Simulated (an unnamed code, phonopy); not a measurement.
# GaP: B_T against temperature, fitted and tested on a withheld row

System: GaP, 1 Ga and 1 P in the cell, space group F-43m. Cell as run: a = 3.812, b = 3.812, c = 3.812 Å, angles 60.0, 60.0, 60.0°, 2 atoms. From the study “Grüneisen parameters and expansion of GaP (F-43m)”.

Method: DFT LDA, scalar-relativistic, plane waves, PAW (unnamed code). Settings shared by all rows: cutoff 420 eV. The log warns that the k-mesh is coarse for the response calculation and asks for a check on a denser one.

Phonopy-qha, vinet fit of F(V) at each temperature; no electronic free energy.

The table, with one value held back:

```csv
temperature (K),B_T (GPa)
100,88.54
150,88.19
200,87.76
250,87.29
300,86.80
350,86.31
400,85.80
450,85.29
500,84.78
550,84.27
600,83.75
650,83.24
700,82.72
750,82.21
800,?
850,81.17
```

Q: Fit the rows given and predict the B_T at temperature = 800 K.

**Law.** Once most modes are excited, both the growth of the volume and the vibrations' own part of the curvature go almost in proportion to T, so B_T is close to a straight line. Only rows from 300 K up are used. In symbols, B_T = c0 + c1 τ, τ = T/100 K, with B_T in GPa.

**Fit.** Least squares on 11 rows: the means are 5.54545 for τ and 84.2127 for the value; the sums about the means are Sxx = 30.2273 and Sxy = -30.9814. So c1 = Sxy/Sxx = -1.0249 and c0 = 84.2127 − c1 × 5.54545 = 89.8965.

```csv
temperature (K),τ,computed,fit,computed − fit
300,3,86.80,86.822,-0.022
350,3.5,86.31,86.309,0.001
400,4,85.80,85.797,0.003
450,4.5,85.29,85.284,0.006
500,5,84.78,84.772,0.008
550,5.5,84.27,84.260,0.010
600,6,83.75,83.747,0.003
650,6.5,83.24,83.235,0.005
700,7,82.72,82.722,-0.002
750,7.5,82.21,82.210,0.000
850,8.5,81.17,81.185,-0.015
```

The modulus falls by 1.02 GPa for each 100 K, 1.2 % of its value at 300 K.

**Prediction.** At temperature = 800 K, τ = 8, so the law predicts 81.697 GPa. The computed value is 81.69 GPa, within one unit of its last digit of the prediction. The row lies between fitted rows, so this is an interpolation. The miss is of the size of the rounding of the printed values.

Measured cost of this study's runs, whether or not they are used above (unnamed code, LDA, GaP, 2 atoms, cutoff 420 eV), all on 4 threads of Arm Neoverse V2, shared host:

| run | k-mesh | q-mesh | runs | wall time |
| --- | --- | --- | --- | --- |
| SCF | 6×6×6 | – | 1 | 0.4 s |
| cell relaxation | 8×8×8 | – | 2 | 1.1 to 2.5 s each |
| DFPT phonons | 8×8×8 | 4×4×4 | 6 | 58 to 60 s each |
| SCF | 8×8×8 | – | 5 | 0.51 to 0.67 s each |

[Logs are printed without paths, hosts, clocks, repeated set-up lines and the standing remarks that a program may print on its own settings, such as how far it seeks lower states.]

[Hosts, paths, dates, database ids (printed as entryN), source tags and the programs' standing remarks are cut or masked in the printed files.]

[A step with changed settings may run another functional than the one named; its input shows which.]

[Pressures of single members of a volume series are the stress at the run's cutoff; with an incomplete basis they can lie off −dE/dV of the same runs, and they are not shown converged.]
